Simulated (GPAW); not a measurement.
# CsBr (Fm-3m): G0W0 on several meshes in GPAW

Aim: the GW shift of CsBr (Fm-3m) against the k mesh.

Calculated with GPAW 26.7.0; LDA and many-body steps on it, plane waves.

## Step 1: Starting point

Symmetry: Fm-3m, No. 225, cubic system. Conventional cell: a = 7.322 Å, b = 7.322 Å, c = 7.322 Å, α = 90.00°, β = 90.00°, γ = 90.00°. Cs has 6 Br at 3.66 Å nearest. Nearest to Br lie 6 Cs at 3.66 Å. Farther neighbours and most contacts between anions are not listed.

Coordinates:

```xyz
2
Lattice="0.0000 3.6610 3.6610 3.6610 0.0000 3.6610 3.6610 3.6610 0.0000" Properties=species:S:1:pos:R:3 pbc="T T T"
Cs    0.0000    0.0000    0.0000
Br    3.6610    3.6610    3.6610
```

The cell and positions are those that the Materials Project relaxed with its own functionals (PBE, PBE+U or r2SCAN), kept fixed. This is not the form that CsBr usually takes at ambient conditions. Spin-orbit coupling is left out unless a step names it.

## Step 2: Empty states on the mesh, 4×4×4 mesh, 340 bands

This step: GPAW 26.7.0; DFT, LDA, plane waves, PAW.

The sums over transitions need many empty states on a uniform mesh; this step solves for them.

Contents of run.py:

```python
import json
import numpy as np
from gpaw.mpi import world
from gpaw import GPAW

calc = GPAW('gs.gpw').fixed_density(kpts={'size': (4, 4, 4), 'gamma': True},
    parallel={'domain': 1, 'band': 1},
    txt='nscf.txt')
calc.diagonalize_full_hamiltonian(nbands=340)
calc.write('full.gpw', mode='all')
res = {}
kpts = calc.get_ibz_k_points()
res['kpts'] = kpts
res['eigenvalues'] = [calc.get_eigenvalues(kpt=k) for k in range(len(kpts))]
res['n_electrons'] = calc.get_number_of_electrons()

if world.rank == 0:
    with open('result.json', 'w') as f:
        json.dump(res, f, default=lambda x: x.tolist())
```

Started as:

```bash
mpirun -n 4 gpaw python run.py
```

Numbers of over 12 decimals in the logs are rounded to 6 here.

Log:

```text
Diagonalizing LCAO Hamiltonian
Converting LCAO to pw mode
convergence criteria:
- Maximum integral of absolute [eigenst]ate change: 4e-08 eV^2 / valence electron
maximum number of iterations: 100

SCF iterations
|iter     |     time |      energy | eigst |  dens |
|iter:   1|  |             | +1.43 |       |
|iter:   2|  |             | +0.18 |       |
|iter:   3|  |             | -0.45 |       |
[...]
|iter:  12|  |             | -6.98 |       |
|iter:  13|  |             | -7.40 |       |
|iter:  14|  |             | -7.82c|       |
SCF steps: 14
  __  _  _
 | _ |_)|_||  |
 |__||  | ||/\| - 26.7.0

Input parameters:
  mode=PW(ecut=450.000000),
  convergence={'density': 1e-06, 'bands': -3},
  gpts=array([27, 27, 27]),
  kpts=MonkhorstPack(size=(4, 4, 4), gamma=True),
  maxiter=100,
  nbands=15,
  occupations=Occupations(name='fermi-dirac', width=0.001, fixmagmom=False),
  parallel={'domain': 1, 'band': 1},
  xc=XC(name='LDA')
Matrix size: 2141x2141
# Writing to full.gpw (mode='all')
  [... matrices ...]

timing:  # [seconds]
  Total: 17.057  # ━━━━━━━━━━━━━━━━━━━━━━━━━━━━━━━━━━━━━━━━━━━━━━━━━━━━━━━━━━
```

The job ended after 21 s (4 MPI ranks of Arm Neoverse V2, shared host; peak memory 2.1 GiB).

This step gave:

```yaml
gap: 3.940 eV
k_of_the_valence_top: 0, 0, 0
k_of_the_conduction_bottom: 0, 0, 0
least_direct_gap: 3.940 eV
k_points_computed: 8
lowest_point_of_the_top_converged_band_above_the_valence_top: 126.6712 eV
```

On this mesh the gap is 3.940 eV.

## Step 3: 4×4×4

G0W0 replaces the xc potential by the self-energy, built once from these orbitals. Only a window of levels is corrected, while the sums run over the empty bands that the input names.

This step: G0W0 on LDA, plane waves, PAW.

Contents of run.py:

```python
import json
import numpy as np
from gpaw.mpi import world
from gpaw.response.g0w0 import G0W0

gw = G0W0('full.gpw',
    filename='gw',
    kpts=[0],
    bands=(6, 10),
    ecut=78,
    nbands=153,
    integrate_gamma='WS',
    ppa=True)
gw.calculate()
res = {mode: {k: v for k, v in r.items() if k != 'sigma_eskwn'}
       for mode, r in gw.all_results.items()}

if world.rank == 0:
    with open('result.json', 'w') as f:
        json.dump(res, f, default=lambda x: x.tolist())
```

Started as:

```bash
mpirun -n 4 gpaw python run.py
```

Log:

```text
Using integrator: PointIntegrator
FrequencyGridDescriptor(from 0.000+0.000j to 0.000+27.211j eV, 2 points)
Nonperiodic BCs:  [False False False]
Using integrator: PointIntegrator
FrequencyGridDescriptor(from 0.000+0.000j to 0.000+27.211j eV, 2 points)
Nonperiodic BCs:  [False False False]
  ___  _ _ _
 |   || | | |
 | | || | | |
 |__ ||_____|
 |___|

BZ k-points: Symmetries present (total): 48

  [... matrices ...]
64 k-points: 4 x 4 x 4 Monkhorst-Pack grid + [1/8,1/8,1/8]
8 k-points in the irreducible part of the Brillouin zone
       k-points in crystal coordinates                weights
   0:     0.00000000    0.00000000    0.00000000          1/64
   1:     0.25000000    0.25000000    0.00000000          6/64
   2:     0.25000000    0.25000000    0.25000000          8/64
   3:     0.50000000    0.25000000   -0.25000000          6/64
   4:     0.50000000    0.25000000    0.25000000         12/64
   5:     0.50000000    0.50000000    0.00000000          3/64
   6:     0.50000000    0.50000000    0.25000000         24/64
   7:     0.50000000    0.50000000    0.50000000          4/64

Distributing spins, k-points and bands (1 x 1 x 4) over 4 processes
Number of blocks: 1

Quasi particle states:
k-points (IBZ indices): [0]
Band range: (6, 10)
  [... matrices ...]
Computational parameters:
Plane wave cut-off: 78 eV
Number of bands: 153
Coulomb cutoff: None
Broadening: 0.1 eV

fxc modes: GW
Kernel: RPA
Using Godby-Needs plasmon-pole approximation:
  Fitting energy: i*E0, E0 = 1.000 Hartree
Summing all q:

Calculating screened Coulomb potential
No Coulomb truncation
FrequencyGridDescriptor(from 0.000+0.000j to 0.000+27.211j eV, 2 points)
Removing empty qpoint cache files...

Calculating chi0 body with:
    Ground state adapter containing:
    Number of spins: 1
    Number of kpoints: 64
    Number of irreducible kpoints: 8
    Number of completely occupied states: 8
    Number of partially occupied states: 8
    Occupied states memory: 2.402710 M / cpu

    Linear response parametrization:
    q_c: [0.0, 0.0, 0.0]
    Number of frequency points: 2
    Planewave cutoff: 78.0
    Number of bands: 153
    Number of planewaves: 169
    Broadening (eta): 1e-06
    comm.size: 4
    kncomm.size: 4
    blockcomm.size: 1

    Memory estimate of potentially large arrays:
        chi0_wGG: 0.871613 M / cpu
Integrating chi0 body.

Symmetries of q_c:
    Direct symmetries (Uq -> q): 48
    Indirect symmetries (TUq -> q): 0
In total 48 allowed symmetries.

  [... matrices ...]
8 groups of equivalent kpoints. 87.5% reduction.

Integral kind: response function
Integrating chi0 head and wings.

Symmetries of q_c:
    Direct symmetries (Uq -> q): 48
    Indirect symmetries (TUq -> q): 0
In total 48 allowed symmetries.

  [... matrices ...]
8 groups of equivalent kpoints. 87.5% reduction.

Integral kind: response function wings

Calculating chi0 body with:
    Ground state adapter containing:
    Number of spins: 1
    Number of kpoints: 64
    Number of irreducible kpoints: 8
    Number of completely occupied states: 8
    Number of partially occupied states: 8
    Occupied states memory: 2.402710 M / cpu

    Linear response parametrization:
[... the further q-points ...]

Results:
f:      Occupation numbers
eps:     KS-eigenvalues [eV]
vxc:     KS vxc [eV]
exx:     Exact exchange [eV]
sigma:   Self-energies [eV]
dsigma:  Self-energy derivatives
Z:       Renormalization factors
qp:      QP-energies [eV]

k-point 0 (0): (0.000, 0.000, 0.000)                GW
band       f     eps     vxc     exx   sigma  dsigma       Z      qp
                                                                   GW
   6   1.000   0.159 -15.461 -19.091   1.887  -0.241   0.806  -1.245
   7   1.000   0.159 -15.461 -19.091   1.887  -0.241   0.806  -1.245
   8   0.000   4.099  -7.834  -3.899  -2.744  -0.148   0.871   5.137
   9   0.000   6.425  -8.110  -3.720  -2.931  -0.156   0.865   7.687
```

It took 37 s on 4 MPI ranks; peak memory 1.3 GiB; 2.5 min of CPU time.

This step gave:

- G0W0 gap on the points computed: 6.382 eV
- least direct G0W0 gap on the computed points: 6.382 eV
- Z at the valence top: 0.8060
- Z at the conduction bottom: 0.8710
- starting gap on the mesh: 3.940 eV
- k of the valence top: 0, 0, 0
- k of the conduction bottom: 0, 0, 0

The gap on the mesh goes from 3.94 eV to 6.38 eV, a correction of +2.44 eV.

## Step 4: Empty states on the mesh, 2×2×2 mesh, 163 bands

This step: DFT, LDA, plane waves, PAW.

Contents of run.py:

```python
import json
import numpy as np
from gpaw.mpi import world
from gpaw import GPAW

calc = GPAW('gs.gpw').fixed_density(kpts={'size': (2, 2, 2), 'gamma': True},
    parallel={'domain': 1, 'band': 1},
    txt='nscf.txt')
calc.diagonalize_full_hamiltonian(nbands=163)
calc.write('full.gpw', mode='all')
res = {}
kpts = calc.get_ibz_k_points()
res['kpts'] = kpts
res['eigenvalues'] = [calc.get_eigenvalues(kpt=k) for k in range(len(kpts))]
res['n_electrons'] = calc.get_number_of_electrons()

if world.rank == 0:
    with open('result.json', 'w') as f:
        json.dump(res, f, default=lambda x: x.tolist())
```

Started as:

```bash
mpirun -n 3 gpaw python run.py
```

Log:

```text
Diagonalizing LCAO Hamiltonian
Converting LCAO to pw mode
convergence criteria:
- Maximum integral of absolute [eigenst]ate change: 4e-08 eV^2 / valence electron
maximum number of iterations: 100

SCF iterations
|iter     |     time |      energy | eigst |  dens |
|iter:   1|  |             | +1.41 |       |
|iter:   2|  |             | +0.68 |       |
|iter:   3|  |             | +0.04 |       |
[...]
|iter:  14|  |             | -6.98 |       |
|iter:  15|  |             | -7.30 |       |
|iter:  16|  |             | -7.56c|       |
SCF steps: 16
  __  _  _
 | _ |_)|_||  |
 |__||  | ||/\| - 26.7.0

Input parameters:
  mode=PW(ecut=450.000000),
  convergence={'density': 1e-06, 'bands': -3},
  gpts=array([27, 27, 27]),
  kpts=MonkhorstPack(size=(2, 2, 2), gamma=True),
  maxiter=100,
  nbands=15,
  occupations=Occupations(name='fermi-dirac', width=0.001, fixmagmom=False),
  parallel={'domain': 1, 'band': 1},
  xc=XC(name='LDA')
Matrix size: 2109x2109
# Writing to full.gpw (mode='all')
  [... matrices ...]

timing:  # [seconds]
  Total: 7.874  # ━━━━━━━━━━━━━━━━━━━━━━━━━━━━━━━━━━━━━━━━━━━━━━━━━━━━━━━━━━━
```

Elapsed: 11 s, on 3 MPI ranks; peak memory 1.3 GiB.

Numbers from this step:

```
gap                                                           : 3.940 eV
k of the valence top                                          : 0, 0, 0
k of the conduction bottom                                    : 0, 0, 0
least direct gap                                              : 3.940 eV
k points computed                                             : 3
lowest point of the top converged band, above the valence top : 75.2269 eV
```

On this mesh the gap is 3.940 eV.

## Step 5: 2×2×2

This step: G0W0 on LDA, plane waves, PAW.

Contents of run.py:

```python
import json
import numpy as np
from gpaw.mpi import world
from gpaw.response.g0w0 import G0W0

gw = G0W0('full.gpw',
    filename='gw',
    kpts=[0],
    bands=(6, 10),
    ecut=78,
    nbands=153,
    integrate_gamma='WS',
    ppa=True)
gw.calculate()
res = {mode: {k: v for k, v in r.items() if k != 'sigma_eskwn'}
       for mode, r in gw.all_results.items()}

if world.rank == 0:
    with open('result.json', 'w') as f:
        json.dump(res, f, default=lambda x: x.tolist())
```

Started as:

```bash
mpirun -n 4 gpaw python run.py
```

Log:

```text
Using integrator: PointIntegrator
FrequencyGridDescriptor(from 0.000+0.000j to 0.000+27.211j eV, 2 points)
Nonperiodic BCs:  [False False False]
Using integrator: PointIntegrator
FrequencyGridDescriptor(from 0.000+0.000j to 0.000+27.211j eV, 2 points)
Nonperiodic BCs:  [False False False]
  ___  _ _ _
 |   || | | |
 | | || | | |
 |__ ||_____|
 |___|

BZ k-points: Symmetries present (total): 48

  [... matrices ...]
8 k-points: 2 x 2 x 2 Monkhorst-Pack grid + [1/4,1/4,1/4]
3 k-points in the irreducible part of the Brillouin zone
       k-points in crystal coordinates                weights
   0:     0.00000000    0.00000000    0.00000000          1/8
   1:     0.50000000    0.50000000    0.00000000          3/8
   2:     0.50000000    0.50000000    0.50000000          4/8

Distributing spins, k-points and bands (1 x 1 x 4) over 4 processes
Number of blocks: 1

Quasi particle states:
k-points (IBZ indices): [0]
Band range: (6, 10)
  [... matrices ...]
Computational parameters:
Plane wave cut-off: 78 eV
Number of bands: 153
Coulomb cutoff: None
Broadening: 0.1 eV

fxc modes: GW
Kernel: RPA
Using Godby-Needs plasmon-pole approximation:
  Fitting energy: i*E0, E0 = 1.000 Hartree
Summing all q:

Calculating screened Coulomb potential
No Coulomb truncation
FrequencyGridDescriptor(from 0.000+0.000j to 0.000+27.211j eV, 2 points)
Removing empty qpoint cache files...

Calculating chi0 body with:
    Ground state adapter containing:
    Number of spins: 1
    Number of kpoints: 8
    Number of irreducible kpoints: 3
    Number of completely occupied states: 8
    Number of partially occupied states: 8
    Occupied states memory: 2.402710 M / cpu

    Linear response parametrization:
    q_c: [0.0, 0.0, 0.0]
    Number of frequency points: 2
    Planewave cutoff: 78.0
    Number of bands: 153
    Number of planewaves: 169
    Broadening (eta): 1e-06
    comm.size: 4
    kncomm.size: 4
    blockcomm.size: 1

    Memory estimate of potentially large arrays:
        chi0_wGG: 0.871613 M / cpu
Integrating chi0 body.

Symmetries of q_c:
    Direct symmetries (Uq -> q): 48
    Indirect symmetries (TUq -> q): 0
In total 48 allowed symmetries.

  [... matrices ...]
3 groups of equivalent kpoints. 62.5% reduction.

Integral kind: response function
Integrating chi0 head and wings.

Symmetries of q_c:
    Direct symmetries (Uq -> q): 48
    Indirect symmetries (TUq -> q): 0
In total 48 allowed symmetries.

  [... matrices ...]
3 groups of equivalent kpoints. 62.5% reduction.

Integral kind: response function wings

Calculating chi0 body with:
    Ground state adapter containing:
    Number of spins: 1
    Number of kpoints: 8
    Number of irreducible kpoints: 3
    Number of completely occupied states: 8
    Number of partially occupied states: 8
    Occupied states memory: 2.402710 M / cpu

    Linear response parametrization:
[... the further q-points ...]

Results:
f:      Occupation numbers
eps:     KS-eigenvalues [eV]
vxc:     KS vxc [eV]
exx:     Exact exchange [eV]
sigma:   Self-energies [eV]
dsigma:  Self-energy derivatives
Z:       Renormalization factors
qp:      QP-energies [eV]

k-point 0 (0): (0.000, 0.000, 0.000)                GW
band       f     eps     vxc     exx   sigma  dsigma       Z      qp
                                                                   GW
   6   1.000   0.159 -15.461 -19.186   1.954  -0.238   0.807  -1.271
   7   1.000   0.159 -15.461 -19.186   1.955  -0.238   0.807  -1.270
   8   0.000   4.099  -7.834  -3.782  -2.870  -0.155   0.866   5.123
   9   0.000   6.425  -8.110  -3.710  -2.993  -0.162   0.861   7.636
```

Elapsed: 7.1 s, on 4 MPI ranks; peak memory 1.2 GiB.

Numbers from this step:

| Item | Value |
| --- | --- |
| G0W0 gap on the points computed | 6.393 eV |
| least direct G0W0 gap on the computed points | 6.393 eV |
| Z at the valence top | 0.8075 |
| Z at the conduction bottom | 0.8660 |
| starting gap on the mesh | 3.940 eV |
| k of the valence top | 0, 0, 0 |
| k of the conduction bottom | 0, 0, 0 |

Against G0W0 in GPAW (4×4×4 mesh, 153 bands, screening to 78 eV, Godby-Needs plasmon pole), the gap moves by +0.011 eV.

## Step 6: Side by side

Times are wall times on 4 MPI ranks of Arm Neoverse V2, shared host, good to a factor of about two.

| run | mesh | bands | screening cutoff (eV) | DFT gap (eV) | gap on the mesh (eV) | direct (eV) | time |
| --- | --- | --- | --- | --- | --- | --- | --- |
| 4×4×4 | 4×4×4 | 153 | 78 | 3.940 | 6.382 | 6.382 | 37 s |
| 2×2×2 | 2×2×2 | 153 | 78 | 3.940 | 6.393 | 6.393 | 7.1 s |

## Step 7: Outcome

- 4×4×4: 6.382 eV
- 2×2×2: 6.393 eV
- known limits: not at the basis limit; no spin-orbit coupling; coarse k mesh

What this shows: 2×2×2: +0.011 eV against 4×4×4. Bands and cutoff are finite, so the gap is not at the basis limit. The miss can reach some tenths of an eV and take either sign; the mesh is an error of its own. These stock PAW sets were not made for GW; the filled d or f shell of Br lies in the frozen core, which bears on start and correction. In the G0W0 runs levels were corrected at 1 k point alone, so a gap called «on the mesh» is the least over those, and an edge elsewhere would be missed. The many-body steps are scalar-relativistic: spin-orbit coupling is not in them.

[Paths, hosts, dates, memory and timing lines, banners, echoed tables and standing remarks are left out of the program output.]

[Logs are printed without paths, hosts, clocks, repeated set-up lines and the standing remarks that a program may print on its own settings, such as how far it seeks lower states.]

[Runs of the session that timed out or met a known fault of the program may be left out.]

[Hosts, paths, dates, database ids (printed as entryN), source tags and the programs' standing remarks are cut or masked in the printed files.]
